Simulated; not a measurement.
# How many bands does the GW gap of ZrTiO4 (P2_12_12) need?

Wanted: a G0W0 gap for ZrTiO4 (P2_12_12) that is converged in bands and cutoff, or an estimate of the limit.

Program: an electronic-structure code. Level of theory: G0W0 on LDA, plane waves, PAW; PAW set soft_1. Results are calculated unless marked as measured.

Report form: the programs' logs are mostly left out.

### 1. The starting structure

The structure is orthorhombic, space group P2_12_12 (No. 18). Conventional cell: a = 4.743 Å, b = 5.104 Å, c = 5.651 Å, α = 90.00°, β = 90.00°, γ = 90.00°. Zr has 6 O at 2.03 to 2.21 Å nearest. Nearest to Ti lie 6 O at 1.90 to 2.06 Å. O has 2 Ti at 1.90 to 2.02 Å and 1 Zr at 2.21 Å nearest. Nearest to O lie 2 Zr at 2.03 to 2.06 Å and 1 Ti at 2.06 Å. Farther neighbours and most contacts between anions are not listed.

The cell and positions are those that the Materials Project relaxed with its own functionals (PBE, PBE+U or r2SCAN), kept fixed.

### 2. 123 empty bands, screening to 54 eV

G0W0 replaces the xc potential by the self-energy, built once from these orbitals. Only a window of levels is corrected, while the sums run over the empty bands that the input names. This step takes PAW set soft_1 files.

input.yaml reads:

```yaml
crystal:
  lattice:
    - [4.74274337, 0.0, 0.0]
    - [0.0, 5.10380047, 0.0]
    - [0.0, 0.0, 5.65073233]
  atoms:
    - { symbol: Zr, position: [0.0, 0.5, 0.42203222] }
    - { symbol: Zr, position: [0.5, 0.0, 0.57796778] }
    - { symbol: Ti, position: [0.0, 0.0, 0.07107427] }
    - { symbol: Ti, position: [0.5, 0.5, 0.92892573] }
    - { symbol: O, position: [0.73671485, 0.17688986, 0.87517424] }
    - { symbol: O, position: [0.76328515, 0.67688986, 0.12482576] }
    - { symbol: O, position: [0.23671485, 0.32311014, 0.12482576] }
    - { symbol: O, position: [0.26328515, 0.82311014, 0.87517424] }
    - { symbol: O, position: [0.28320287, 0.33981253, 0.64871139] }
    - { symbol: O, position: [0.21679713, 0.83981253, 0.35128861] }
    - { symbol: O, position: [0.78320287, 0.16018747, 0.35128861] }
    - { symbol: O, position: [0.71679713, 0.66018747, 0.64871139] }
kpoints:
  mp_grid: { grid: [4, 4, 4] }
hamiltonian:
  xc: lda
  pseudopotentials: { kind: paw, paw: { folder: soft_1 }, xc_functional: pbe }
scf:
  occupations: { method: fixed }
gw:
  n_empty_bands: 123
  ecut_chi: 54
  qp_bands: [v4, c4]
  qp_kpoints: band_edges
  screening: { model: contour_deformation }
```

Run with:

```bash
> dft run input.yaml --threads 3 --pin off --max-ram 92160MiB --backend cuda --events-out ev --progress --plain --runs-dir out --devices 1 --max-vram 13GiB
```

Wall time 30 s (1 × NVIDIA H100 80GB HBM3 (shared by 6 runs) with 3 threads of AMD EPYC 7R13 (Zen 3), shared host); peak memory 1.4 GiB.

This step gave:

```
bands summed                                 : 171
RPA ε∞ on this mesh (eigenvalues)            : 5.777, 6.448, 6.573
plane waves in the screening matrix          : 121
q-points in the mesh                         : 64
G0W0 gap on the mesh                         : 4.614 eV
k of the valence top                         : 0, 0, 0
k of the conduction bottom                   : 0, 0, 0
starting gap on the mesh                     : 2.674 eV
Z at the valence top                         : 0.7311
Z at the conduction bottom                   : 0.7256
least direct G0W0 gap on the computed points : 4.614 eV
```

The gap on the mesh goes from 2.67 eV to 4.61 eV, a correction of +1.94 eV. The program marks an edge row as in doubt. Between the two edge states, bare exchange in place of the xc potential would open the gap by 13.44 eV, and correlation takes back 11.50 eV.

### 3. 348 empty bands, screening to 108 eV

Bands and screening cutoff are moved together, since each hides the error of the other.

input.yaml, as its differences from that of step 2:

```diff
@@ -26,4 +26,4 @@
 gw:
-  n_empty_bands: 123
-  ecut_chi: 54
+  n_empty_bands: 348
+  ecut_chi: 108
   qp_bands: [v4, c4]
```

Elapsed: 52 s, on 1 × NVIDIA H100 80GB HBM3 (shared by 6 runs) with 3 threads; peak memory 2.2 GiB; 86 s of CPU time.

Numbers from this step:

| Item | Value |
| --- | --- |
| bands summed | 396 |
| RPA ε∞ on this mesh (eigenvalues) | 5.701, 6.355, 6.497 |
| plane waves in the screening matrix | 353 |
| q-points in the mesh | 64 |
| G0W0 gap on the mesh | 4.408 eV |
| k of the valence top | 0, 0, 0 |
| k of the conduction bottom | 0, 0, 0 |
| starting gap on the mesh | 2.674 eV |
| Z at the valence top | 0.7223 |
| Z at the conduction bottom | 0.7191 |
| least direct G0W0 gap on the computed points | 4.408 eV |

Against the run with 4×4×4 mesh, 123 empty bands, screening to 54 eV, PAW set soft_1 files, the gap moves by −0.21 eV.

### 4. 750 empty bands, screening to 180 eV

input.yaml, as its differences from that of step 3:

```diff
@@ -26,4 +26,4 @@
 gw:
-  n_empty_bands: 348
-  ecut_chi: 108
+  n_empty_bands: 750
+  ecut_chi: 180.0
   qp_bands: [v4, c4]
```

Elapsed: 2.8 min, on 1 × NVIDIA H100 80GB HBM3 (shared by 6 runs) with 3 threads; peak memory 4.5 GiB.

Numbers from this step:

| Quantity | Value |
| --- | --- |
| bands summed | 798 |
| RPA ε∞ on this mesh (eigenvalues) | 5.678, 6.317, 6.453 |
| plane waves in the screening matrix | 761 |
| G0W0 gap on the mesh | 4.426 eV |
| k of the valence top | 0, 0, 0 |
| k of the conduction bottom | 0, 0, 0 |
| starting gap on the mesh | 2.674 eV |
| least direct G0W0 gap on the computed points | 4.426 eV |

Against the run with 4×4×4 mesh, 348 empty bands, screening to 108 eV, PAW set soft_1 files, the gap moves by +0.018 eV.

### 5. Changing the k mesh: 2×2×2 mesh, 348 empty bands, screening to 108 eV, PAW set soft_1 files

A second mesh at equal bands and cutoff isolates the sampling error. Bands and cutoff differ from the step before, so it is read against an earlier run that matches them.

input.yaml, as its differences from that of step 4:

```diff
@@ -19,3 +19,3 @@
 kpoints:
-  mp_grid: { grid: [4, 4, 4] }
+  mp_grid: { grid: [2, 2, 2] }
 hamiltonian:
@@ -26,4 +26,4 @@
 gw:
-  n_empty_bands: 750
-  ecut_chi: 180.0
+  n_empty_bands: 348
+  ecut_chi: 108
   qp_bands: [v4, c4]
```

The job ended after 15 s (1 × NVIDIA H100 80GB HBM3 (shared by 6 runs) with 3 threads; peak memory 1.4 GiB; 13 s of CPU time).

This step gave:

```
bands summed                                 : 396
RPA ε∞ on this mesh (eigenvalues)            : 5.838, 6.484, 6.688
plane waves in the screening matrix          : 353
G0W0 gap on the mesh                         : 4.410 eV
k of the valence top                         : 0, 0, 0
k of the conduction bottom                   : 0, 0, 0
starting gap on the mesh                     : 2.662 eV
least direct G0W0 gap on the computed points : 4.410 eV
```

Against the run with 4×4×4 mesh, 348 empty bands, screening to 108 eV, PAW set soft_1 files, the gap moves by +0.002 eV.

### 6. Changing the frequency model: 4×4×4 mesh, 348 empty bands, screening to 108 eV, plasmon pole, PAW set soft_1 files

A plasmon pole stands in for the full frequency dependence of the screening; this run shows what that costs in accuracy.

input.yaml, as its differences from that of step 5:

```diff
@@ -19,3 +19,3 @@
 kpoints:
-  mp_grid: { grid: [2, 2, 2] }
+  mp_grid: { grid: [4, 4, 4] }
 hamiltonian:
@@ -30,2 +30,2 @@
   qp_kpoints: band_edges
-  screening: { model: contour_deformation }
+  screening: { model: godby_needs }
```

Elapsed: 3.2 min, on 1 × NVIDIA H100 80GB HBM3 (shared by 6 runs) with 3 threads; peak memory 3 GiB.

This step gave:

- bands summed: 396
- plasmon-pole fit frequency: 31.11 eV
- RPA ε∞ on this mesh (eigenvalues): 5.701, 6.355, 6.497
- plane waves in the screening matrix: 353
- G0W0 gap on the mesh: 4.497 eV
- k of the valence top: 0, 0, 0
- k of the conduction bottom: 0, 0, 0
- starting gap on the mesh: 2.674 eV
- least direct G0W0 gap on the computed points: 4.497 eV

Against the run with 4×4×4 mesh, 348 empty bands, screening to 108 eV, PAW set soft_1 files, the gap moves by +0.09 eV.

### 7. Changing the files: 4×4×4 mesh, 348 empty bands, screening to 108 eV, hard PAW files

Other atomic data (hard PAW) test the pseudisation: the cutoff goes from 420 to 930 eV, with the same valence electrons.

This step: G0W0 on LDA, plane waves, PAW.

input.yaml, as its differences from that of step 6:

```diff
@@ -22,3 +22,3 @@
   xc: lda
-  pseudopotentials: { kind: paw, paw: { folder: soft_1 }, xc_functional: pbe }
+  pseudopotentials: { kind: paw, source: dft }
 scf:
@@ -30,2 +30,2 @@
   qp_kpoints: band_edges
-  screening: { model: godby_needs }
+  screening: { model: contour_deformation }
```

Run time: 6.8 min. Hardware: 1 × NVIDIA H100 80GB HBM3 (shared by 6 runs) with 3 threads; peak memory 3.4 GiB.

Numbers from this step:

| Property | Result |
| --- | --- |
| bands summed | 396 |
| RPA ε∞ on this mesh (eigenvalues) | 5.703, 6.356, 6.498 |
| plane waves in the screening matrix | 353 |
| G0W0 gap on the mesh | 4.414 eV |
| k of the valence top | 0, 0, 0 |
| k of the conduction bottom | 0, 0, 0 |
| starting gap on the mesh | 2.675 eV |
| least direct G0W0 gap on the computed points | 4.414 eV |

Against the run with 4×4×4 mesh, 348 empty bands, screening to 108 eV, PAW set soft_1 files, the gap moves by +0.006 eV.

### 8. The runs together

Times are wall times on 1 × NVIDIA H100 80GB HBM3 (shared by 6 runs) with 3 threads of AMD EPYC 7R13 (Zen 3), shared host, good to a factor of about two.

| mesh | files | frequency | bands summed | cutoff (eV) | start (eV) | G0W0 (eV) | time | host memory (GiB) |
| --- | --- | --- | --- | --- | --- | --- | --- | --- |
| 4×4×4 | PAW set soft_1 | contour deformation | 171 | 54 | 2.674 | 4.614 | 30 s | 1.4 |
| 4×4×4 | PAW set soft_1 | contour deformation | 396 | 108 | 2.674 | 4.408 | 52 s | 2.2 |
| 4×4×4 | PAW set soft_1 | contour deformation | 798 | 180 | 2.674 | 4.426 | 2.8 min | 4.5 |
| 2×2×2 | PAW set soft_1 | contour deformation | 396 | 108 | 2.662 | 4.410 | 15 s | 1.4 |
| 4×4×4 | PAW set soft_1 | plasmon pole | 396 | 108 | 2.674 | 4.497 | 3.2 min | 3.0 |
| 4×4×4 | hard PAW | contour deformation | 396 | 108 | 2.675 | 4.414 | 6.8 min | 3.4 |

How the two edges are built up, in eV (the quasiparticle level is the starting level plus Σx plus Σc less Vxc):

| run | edge | start | Σx | Σc | Vxc | Z | QP |
| --- | --- | --- | --- | --- | --- | --- | --- |
| 171 bands | valence top | 8.63 | -25.56 | 4.79 | -20.93 | 0.73 | 8.79 |
| 171 bands | conduction bottom | 11.30 | -13.42 | -6.71 | -22.24 | 0.73 | 13.40 |
| 396 bands | valence top | 8.63 | -25.56 | 4.54 | -20.93 | 0.72 | 8.54 |
| 396 bands | conduction bottom | 11.30 | -13.42 | -7.17 | -22.24 | 0.72 | 12.95 |
| 798 bands | valence top | 8.63 | -25.56 | 4.30 | -20.93 | 0.72 | 8.30 |
| 798 bands | conduction bottom | 11.30 | -13.42 | -7.38 | -22.24 | 0.72 | 12.73 |

### 9. Outcome

| Item | Value |
| --- | --- |
| 171 bands, 54 eV | 4.614 eV |
| 396 bands, 108 eV | 4.408 eV |
| 798 bands, 180 eV | 4.426 eV |
| mesh and start | 4×4×4, LDA |

**Reading.** From 171 to 798 bands the gap moves by −0.19 eV while the time grows 5.6-fold. Σc changes by −0.48 eV at the valence top and −0.67 eV at the conduction bottom, so the levels themselves move more than the gap between them. The gap turns back along the series, so no limit is drawn from it. On the 2×2×2 mesh in place of 4×4×4 the gap differs by +0.002 eV, of which −0.01 eV is already in the start. The plasmon-pole model gives +0.09 eV against contour deformation, 5 % of the correction, and saved no time in this program. Hard PAW files move the gap by +0.01 eV at equal bands and cutoff, +0.001 eV of it in the start. The many-body steps are scalar-relativistic: spin-orbit coupling is not in them.

[Paths, hosts, dates, memory and timing lines, banners, echoed tables and standing remarks are left out of the program output.]

[Logs are printed without paths, hosts, clocks, repeated set-up lines and the standing remarks that a program may print on its own settings, such as how far it seeks lower states.]

[Runs of the session that timed out or met a known fault of the program may be left out.]

[Cells called generated may have been cut or substituted from an entry of the Crystallography Open Database or the Materials Project.]

[Hosts, paths, dates, database ids (printed as entryN), source tags and the programs' standing remarks are cut or masked in the printed files.]
